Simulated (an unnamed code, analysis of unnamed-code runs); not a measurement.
# Charge state −1 of Zn_Al in AlAs (F-43m)

Aim: the structure, spin and electronic states of Zn_Al in AlAs (F-43m) with charge −1. The model is a cell of 64 host atoms with 1 Al taken out and 1 Zn put in.

Calculated with the unnamed code; plane-wave PAW DFT, PBE; relaxation and single points of a defect supercell at fixed charge in a uniform background.

## (1) The structure

The cell holds 64 atoms: 31 Al, 32 As and 1 Zn. Its edges and angles: a = 11.456 Å, b = 11.456 Å, c = 11.456 Å, α = 90.0°, β = 90.0°, γ = 90.0°. It derives from AlAs (space group F-43m). Nearest the centre at fractional (0.500, 0.500, 0.500): Zn57 at 0.00 Å, As53 at 2.48 Å, As31 at 2.48 Å, As8 at 2.48 Å, As46 at 2.48 Å, Al59 at 4.05 Å, Al60 at 4.05 Å, Al58 at 4.05 Å. The cell carries charge −1.

Coordinates:

```xyz
64
Lattice="11.4558 0.0000 0.0000 0.0000 0.0000 -11.4558 0.0000 11.4558 0.0000" Properties=species:S:1:pos:R:3 pbc="T T T"
Al    0.0000    0.0000    0.0000
Al    0.0000    2.8639   -2.8639
Al    2.8639    2.8639    0.0000
Al    2.8639    0.0000   -2.8639
As    1.4320    4.2959   -1.4320
As    1.4320    1.4320   -4.2959
As    4.2959    1.4320   -1.4320
As    4.2959    4.2959   -4.2959
Al    0.0000    5.7279    0.0000
Al    0.0000    8.5918   -2.8639
Al    2.8639    8.5918    0.0000
Al    2.8639    5.7279   -2.8639
As    1.4320   10.0238   -1.4320
As    1.4320    7.1599   -4.2959
As    4.2959    7.1599   -1.4320
As    4.2959   10.0238   -4.2959
Al    0.0000    0.0000   -5.7279
Al    0.0000    2.8639   -8.5918
Al    2.8639    2.8639   -5.7279
Al    2.8639    0.0000   -8.5918
As    1.4320    4.2959   -7.1599
As    1.4320    1.4320  -10.0238
As    4.2959    1.4320   -7.1599
As    4.2959    4.2959  -10.0238
Al    0.0000    5.7279   -5.7279
Al    0.0000    8.5918   -8.5918
Al    2.8639    8.5918   -5.7279
Al    2.8639    5.7279   -8.5918
As    1.4320   10.0238   -7.1599
As    1.4320    7.1599  -10.0238
As    4.2959    7.1599   -7.1599
As    4.2959   10.0238  -10.0238
Al    5.7279    0.0000    0.0000
Al    5.7279    2.8639   -2.8639
Al    8.5918    2.8639    0.0000
Al    8.5918    0.0000   -2.8639
As    7.1599    4.2959   -1.4320
As    7.1599    1.4320   -4.2959
As   10.0238    1.4320   -1.4320
As   10.0238    4.2959   -4.2959
Al    5.7279    5.7279    0.0000
Al    5.7279    8.5918   -2.8639
Al    8.5918    8.5918    0.0000
Al    8.5918    5.7279   -2.8639
As    7.1599   10.0238   -1.4320
As    7.1599    7.1599   -4.2959
As   10.0238    7.1599   -1.4320
As   10.0238   10.0238   -4.2959
Al    5.7279    0.0000   -5.7279
Al    5.7279    2.8639   -8.5918
Al    8.5918    2.8639   -5.7279
Al    8.5918    0.0000   -8.5918
As    7.1599    4.2959   -7.1599
As    7.1599    1.4320  -10.0238
As   10.0238    1.4320   -7.1599
As   10.0238    4.2959  -10.0238
Zn    5.7279    5.7279   -5.7279
Al    5.7279    8.5918   -8.5918
Al    8.5918    8.5918   -5.7279
Al    8.5918    5.7279   -8.5918
As    7.1599   10.0238   -7.1599
As    7.1599    7.1599  -10.0238
As   10.0238    7.1599   -7.1599
As   10.0238   10.0238  -10.0238
```

Known beforehand: the electronic dielectric constant, 9.50, and the static one, 11.56, from a response run on this crystal (DFPT, PBE) at that run's own cell.

The cell's shortest repeat is 11.5 Å.

## (2) Relaxing the atoms, PBE

Random displacements of about 0.05 Å break the site symmetry at the start, so that the relaxation can reach a distorted minimum if there is one. Forces are taken at the zone centre alone. The cell holds 1 electron more than the neutral one, with a uniform background that keeps it neutral on the whole.

Input file qm1.relax_smeared/input.yaml:

```yaml
crystal:
  lattice:
    - [5.72788361, 0.0, 0.0]
    - [0.0, 0.0, -5.72788361]
    - [0.0, 5.72788361, 0.0]
  atoms:
    - { symbol: Al, position: [0.0, 0.0, 0.0] }
    - { symbol: Al, position: [0.0, 0.5, 0.5] }
    - { symbol: Al, position: [0.5, 0.0, 0.5] }
    - { symbol: Al, position: [0.5, 0.5, 0.0] }
    - { symbol: As, position: [0.25, 0.25, 0.75] }
    - { symbol: As, position: [0.25, 0.75, 0.25] }
    - { symbol: As, position: [0.75, 0.25, 0.25] }
    - { symbol: As, position: [0.75, 0.75, 0.75] }
  supercell: [2, 2, 2]
  defects: [{ substitution: { at: 56, symbol: Zn } }]
total_charge: -1
basis:
  ecutwfc: 420
  xc_grid: 2
hamiltonian:
  xc: pbe
kpoints:
  mp_grid: { grid: [1, 1, 1] }
scf:
  occupations: { method: fermi_dirac, width: 0.01 }
  max_iter: 100
output:
  forces: true
  charged_corrections: { epsilon: 9.5, static_epsilon: 11.56 }
relax:
  f_tol: 0.01
  max_steps: 80
  random_displacement: { amplitude: 0.05, seed: 2344 }
checkpoint:
  write: "../qm1.relax_smeared.run"
  compress: false
  write_wavefunctions: true
  write_every: 100000
```

Command:

```console
dft run input.yaml --threads 4 --pin off --max-ram 14131MiB --backend cpu --events-out ev --progress --plain --runs-dir out
```

Numbers of over 12 decimals in the logs are rounded to 6 here.

Output:

```text
[... repeated set-up lines and file paths are left out, and long positions are rounded to six places ...]
Engine: dft, aarch64-unknown-linux-gnu
Pseudopotentials: kind: paw
Pseudopotential: Al, paw, valence charge 3, recommended cutoff 420 eV (normal), Al.paw
Pseudopotential: As, paw, valence charge 15, recommended cutoff 420 eV (normal), As.paw
Pseudopotential: Zn, paw, valence charge 12, recommended cutoff 420 eV (normal), Zn.paw
Functional definition: PBE
  parameter kappa = 0.804
  parameter beta = 0.066725
  exchange = pbe_x(kappa = kappa, mu = beta*pi^2/3)
  correlation = pbe_c(beta = beta)
Crystal: 64 atoms, lattice volume = 1503.393 Å³
Basis set: ecut = 420 eV, 29423 PW (Γ), exchange–correlation on 160×160×160 points (8 copies of the dense FFT grid, shifted against one another)
Bands: 357, of which v1, the nominal top of the filled ones, is band 293 counted from 1 (292 counted from 0)
Symmetry: 1 space group operations
k-points: 1
Non-local potential: Al, projectors of the file, l = 0: 2, l = 1: 2, l = 2: 1
Non-local potential: As, projectors of the file, l = 0: 2, l = 1: 2, l = 2: 3, l = 3: 1
Non-local potential: Zn, projectors of the file, l = 0: 2, l = 1: 2, l = 2: 3, l = 3: 1
PAW form: soft (Blöchl's): semilocal exchange-correlation on the pseudo side does not see the compensation charge
PAW one-centre angular grid: Al, 110 points (default); XC on 64 Gauss nodes
PAW one-centre angular grid: As, 590 points (default); XC on 64 Gauss nodes
PAW one-centre angular grid: Zn, 590 points (default); XC on 64 Gauss nodes
Initial density: superposition of atomic densities (neutral atoms scaled as one to the charged cell's electrons: chi_scale 0, normalization atom), corrected by the library's trained network
Initial wavefunctions: pseudopotential atomic-orbital guess
Functional: x = pbe(κ = 0.804, μ = 0.219515), c = pbe(β = 0.066725)
SCF iter   1: F=—  HF=-175397.243371 eV  |F-HF|=—  |Δ(HF+E_count)|=         —  Δρ=3.79e-3  dr2=2.68e-1  ethr=1.77e-3  ⟨swp⟩=6.0  Hψ=1360  notcnv=0  defer=12
preconditioner: auto → Resta (q_TF=auto, 2.332 Å⁻¹)  ε∞=4.5  [insulator: Δε(μ)=1.198 eV  Ē_g=8.311 eV  σ=0.010 eV  W_gap=1.00  n_scr=340 (ndim 8)  ℏωp=15.6 eV  f_vac=0.011  D(μ)=0.00/eV (n_scr^D=0)  ε∞_Penn≈4.5]
SCF iter   2: F=—  HF=-175397.136924 eV  |F-HF|=—  |Δ(HF+E_count)|=   1.06e-1  Δρ=1.90e-3  dr2=5.64e-2  ethr=4.57e-5  ⟨swp⟩=2.0  Hψ=520  notcnv=0  defer=56
SCF iter   3: F=—  HF=-175397.111604 eV  |F-HF|=—  |Δ(HF+E_count)|=   2.53e-2  Δρ=1.00e-3  dr2=1.02e-2  ethr=9.63e-6  ⟨swp⟩=4.0  Hψ=610  notcnv=0  defer=56
SCF iter   4: F=—  HF=-175397.106245 eV  |F-HF|=—  |Δ(HF+E_count)|=   5.36e-3  Δρ=3.38e-4  dr2=1.20e-3  ethr=1.74e-6  ⟨swp⟩=3.0  Hψ=527  notcnv=0  defer=60
SCF iter   5: F=—  HF=-175397.106852 eV  |F-HF|=—  |Δ(HF+E_count)|=   6.07e-4  Δρ=8.57e-5  dr2=1.48e-4  ethr=2.05e-7  ⟨swp⟩=2.0  Hψ=398  notcnv=0  defer=60
SCF iter   6: F=—  HF=-175397.106879 eV  |F-HF|=—  |Δ(HF+E_count)|=   2.68e-5  Δρ=2.27e-5  dr2=1.32e-5  ethr=2.52e-8  ⟨swp⟩=2.0  Hψ=429  notcnv=0  defer=60
SCF iter   7: F=-175397.106888 eV  HF=-175397.106888 eV  |F-HF|=5.40e-8  |Δ(HF+E_count)|=   9.15e-6  Δρ=7.59e-6  dr2=9.79e-7  ethr=4.27e-10  ⟨swp⟩=4.0  Hψ=1214  notcnv=0
SCF 1 converged in 7 iterations: F = -175397.106888 eV  dr2 = 9.79e-7
  greatest PAW one-centre occupation: 0.999 electrons in one spin orbital (limit 2), on the As atom at site 52 (counted from 0), in its partial waves of l = 2
relax step   1: F+E_penalty+E_count = -175397.10688810 eV  Δ(F+E_penalty+E_count) = +0.000e0 eV  max|allowed force component| = 7.670e-1 eV/Å  Δτ_max = 0.0000 Å  (7 SCF iters, dr2 threshold 2.50e-6 eV, accepted)
[... the SCF cycles and remarks between the steps are left out from here to the last step ...]
relax step   2: F+E_penalty+E_count = -175397.88297961 eV  Δ(F+E_penalty+E_count) = -7.761e-1 eV  max|allowed force component| = 2.350e-1 eV/Å  Δτ_max = 0.1119 Å  (6 SCF iters, dr2 threshold 3.68e-5 eV, accepted)
relax step   3: F+E_penalty+E_count = -175397.95172713 eV  Δ(F+E_penalty+E_count) = -6.875e-2 eV  max|allowed force component| = 1.154e-2 eV/Å  Δτ_max = 0.0397 Å  (6 SCF iters, dr2 threshold 3.45e-6 eV, accepted)
relax step   4: F+E_penalty+E_count = -175397.95172789 eV  Δ(F+E_penalty+E_count) = -7.582e-7 eV  max|allowed force component| = 1.156e-2 eV/Å  Δτ_max = 0.0000 Å  (4 SCF iters, accepted)
SCF iter   1: F=—  HF=-175397.949711 eV  |F-HF|=—  |Δ(HF+E_count)|=         —  Δρ=9.65e-5  dr2=9.49e-5  ethr=1.70e-7  ⟨swp⟩=5.0  Hψ=727  notcnv=0  defer=56
SCF iter   2: F=—  HF=-175397.951913 eV  |F-HF|=—  |Δ(HF+E_count)|=   2.20e-3  Δρ=5.37e-5  dr2=3.09e-5  ethr=1.62e-8  ⟨swp⟩=2.0  Hψ=416  notcnv=0  defer=56
SCF iter   3: F=—  HF=-175397.951913 eV  |F-HF|=—  |Δ(HF+E_count)|=   5.26e-7  Δρ=2.12e-5  dr2=4.22e-6  ethr=5.27e-9  ⟨swp⟩=2.0  Hψ=412  notcnv=0  defer=56
SCF iter   4: F=—  HF=-175397.951911 eV  |F-HF|=—  |Δ(HF+E_count)|=   2.26e-6  Δρ=5.03e-6  dr2=3.33e-7  ethr=7.19e-10  ⟨swp⟩=3.0  Hψ=417  notcnv=0  defer=56
SCF iter   5: F=-175397.951911 eV  HF=-175397.951911 eV  |F-HF|=1.30e-8  |Δ(HF+E_count)|=   3.89e-8  Δρ=1.19e-6  dr2=2.39e-8  ethr=1.71e-11  ⟨swp⟩=4.0  Hψ=1048  notcnv=0
SCF 5 converged in 5 iterations: F = -175397.951911 eV  dr2 = 2.39e-8
relax step   5: F+E_penalty+E_count = -175397.95191099 eV  Δ(F+E_penalty+E_count) = -1.831e-4 eV  max|allowed force component| = 1.193e-3 eV/Å  Δτ_max = 0.0033 Å  (5 SCF iters, accepted)
NSCF: frozen V_eff on 1 k-points
the band table was solved once a step of the walk had ended and its energy, with any forces and stress, was formed, with the checks that follow a solve (1447 applications of the Hamiltonian). They found nothing against the state; [...]
SCF converged after 5 iterations
Free energy (F): -175397.951911 eV
Harris-Foulkes:  -175397.951911 eV  (|F-HF|=1.30e-8)
Internal energy: -175397.951911 eV  (E = F + TS)
E sigma→0 (E₀):  -175397.951911 eV
Fermi energy:    6.828711 eV
--- Per-component energies (eV) ---
  E_band       = -8661.755128
  E_kinetic    = 4158.393805
  E_local      = -70889.117831  (includes V_loc(G=0)·N_el)
  E_nonlocal   = -20519.487415
  E_hartree    = 37596.000942
  E_xc         = -3904.861157
  E_vxc        = -3488.406246  (∫ρ·V_xc dr)
  E_paw        = -75060.454939  (= ΣΔE_a)
  E_vpaw       = 6884.858825  (= ΣTr[D̂ρ^β])
  E_aug_tail   = -0.000147  (compensation charges beyond the density's cutoff)
  E_ewald      = -46778.425170
  E_smearing   = -0.000000  (= −TS)
  E_closure    = -0.000000  (closes the sum)
  E_deformation_potential = -12.481543  (in the stress; not in F)
  Σ components = -175397.951911   (vs F -175397.951911, Δ=0.00e0)
--- Forces (eV/Å), atoms counted from 1 ---
  atom   1  Al    -0.00007163    -0.00029296    -0.00005787
  atom   2  Al    -0.00021892     0.00004227     0.00014188
  [... 5 atoms left out ...]
  atom   8  As    -0.00109109    -0.00087060     0.00111209
  [... 18 atoms left out ...]
  atom  27  Al     0.00011371    -0.00004284    -0.00039474
  [... 3 atoms left out ...]
  atom  31  As    -0.00095490     0.00087900    -0.00119323
  [... 2 atoms left out ...]
  atom  34  Al    -0.00054471     0.00024789    -0.00029713
  [... 7 atoms left out ...]
  atom  42  Al     0.00032681    -0.00003410     0.00007053
  [... 1 atom left out ...]
  atom  44  Al    -0.00023959     0.00027635    -0.00022271
  [... 1 atom left out ...]
  atom  46  As     0.00117439     0.00108160     0.00101817
  [... 6 atoms left out ...]
  atom  53  As     0.00095737    -0.00116411    -0.00113447
  [... 3 atoms left out ...]
  atom  57  Zn     0.00010310     0.00016792     0.00016359
  atom  58  Al     0.00015067    -0.00024839     0.00015940
  [... 6 atoms left out ...]
  max |Σ_I F_I| component: 1.02e-5 eV/Å
--- Charged-cell corrections in eV (Makov–Payne, q = -1.000 e, ε = 11.560) ---
  F (periodic)     = -175397.951911  (uncorrected; the corrections below are reported, never added to it)
  E_corr1          = +0.154257  (monopole, q²α_M/2εL)
  F Makov-Payne    = -175397.797654  (F + E_corr1; no measured alignment; for a localised charge, not one spread in a band: unchecked)
  no potential alignment in this run, which stands beside a crystal: run the host's input off dft write-host-input, and read the two finished runs by dft place-levels (neither reads a slab, a wire or a sheet, whose cell leaves a vacuum)
--- Band table (eV) ---
  k-point 0: bands = ["-28.3515", "-28.3509", "-28.3508", "-28.3508", [... 349 left out ...] "11.5719", "11.5929", "11.5929", "11.5929"]
--- Relaxed structure (5 steps of the walk, 5 accepted, 0 SCFs on fresh bases) ---
  F+E_penalty+E_count = -175397.95191099 eV   max|allowed force component| = 1.193e-3 eV/Å
  atoms:
    - { symbol: Al, position: [-0.000442, -0.000521, 0.000451] }
    - { symbol: Al, position: [-0.000673, 0.249831, 0.250799] }
    [... 5 atoms left out ...]
    - { symbol: As, position: [0.374474, 0.374403, 0.375347] }
    [... 18 atoms left out ...]
    - { symbol: Al, position: [0.250565, 0.501791, 0.749432] }
    [... 3 atoms left out ...]
    - { symbol: As, position: [0.374470, 0.624556, 0.625538] }
    [... 2 atoms left out ...]
    - { symbol: Al, position: [0.497245, 0.250497, 0.251455] }
    [... 7 atoms left out ...]
    - { symbol: Al, position: [0.501869, 0.250494, 0.749423] }
    [... 1 atom left out ...]
    - { symbol: Al, position: [0.748543, 0.250498, 0.502763] }
    [... 1 atom left out ...]
    - { symbol: As, position: [0.624626, 0.374396, 0.625518] }
    [... 6 atoms left out ...]
    - { symbol: As, position: [0.624633, 0.624562, 0.375375] }
    [... 3 atoms left out ...]
    - { symbol: Zn, position: [0.499542, 0.499482, 0.500440] }
    - { symbol: Al, position: [0.497225, 0.748467, 0.749437] }
    [... 6 atoms left out ...]
```

Wall time 47 s (4 threads of Arm Neoverse V2, shared host); peak memory 1.9 GiB; 2.9 min of CPU time.

The steps of the relaxation:

```
step  energy less that of the first step (eV)  largest force component (eV/Å)
   1                                   0.0000                          0.7670
   2                                  -0.7761                          0.2350
   3                                  -0.8448                          0.0115
   4                                  -0.8448                          0.0116
   5                                  -0.8450                          0.0012
```

The atoms that moved most (Å, from the sites as typed, ahead of the random displacement, the mean shift of all atoms taken out):

```
atom      dx      dy      dz  length
Al12   0.012  -0.027  -0.012   0.031
Al28   0.012   0.027   0.012   0.031
Al59  -0.012  -0.012   0.027   0.031
Al51  -0.012   0.012  -0.027   0.031
Al58  -0.027  -0.012   0.012   0.031
Al50   0.027   0.012   0.012   0.031
Al42   0.027  -0.012  -0.012   0.031
Al44  -0.012   0.027  -0.012   0.031
```

The largest force component ends at 0.0012 eV/Å, within the tolerance of 0.01 eV/Å. The energy fell by 0.85 eV, counted from the randomly displaced start.

Neighbours of Zn57 at the end:

```
atom  distance (Å)
As53         2.482
 As8         2.482
As31         2.482
As46         2.482
Al12         4.034
Al28         4.034
Al50         4.034
Al51         4.034
Al59         4.034
Al60         4.034
Al19         4.034
Al27         4.034
Al34         4.034
Al42         4.034
Al58         4.034
Al44         4.034
```

(Continued in part 2 of 2.)

[Logs are printed without paths, hosts, clocks, repeated set-up lines and the standing remarks that a program may print on its own settings, such as how far it seeks lower states.]

[Hosts, paths, dates, database ids (printed as entryN), source tags and the programs' standing remarks are cut or masked in the printed files.]

[A defect's name tells the site on which it was built; relaxed atoms can leave that site.]

[For some hosts the program warned that the k-mesh of the response run may be too coarse for force constants and the static dielectric constant; such warnings are not shown here.]
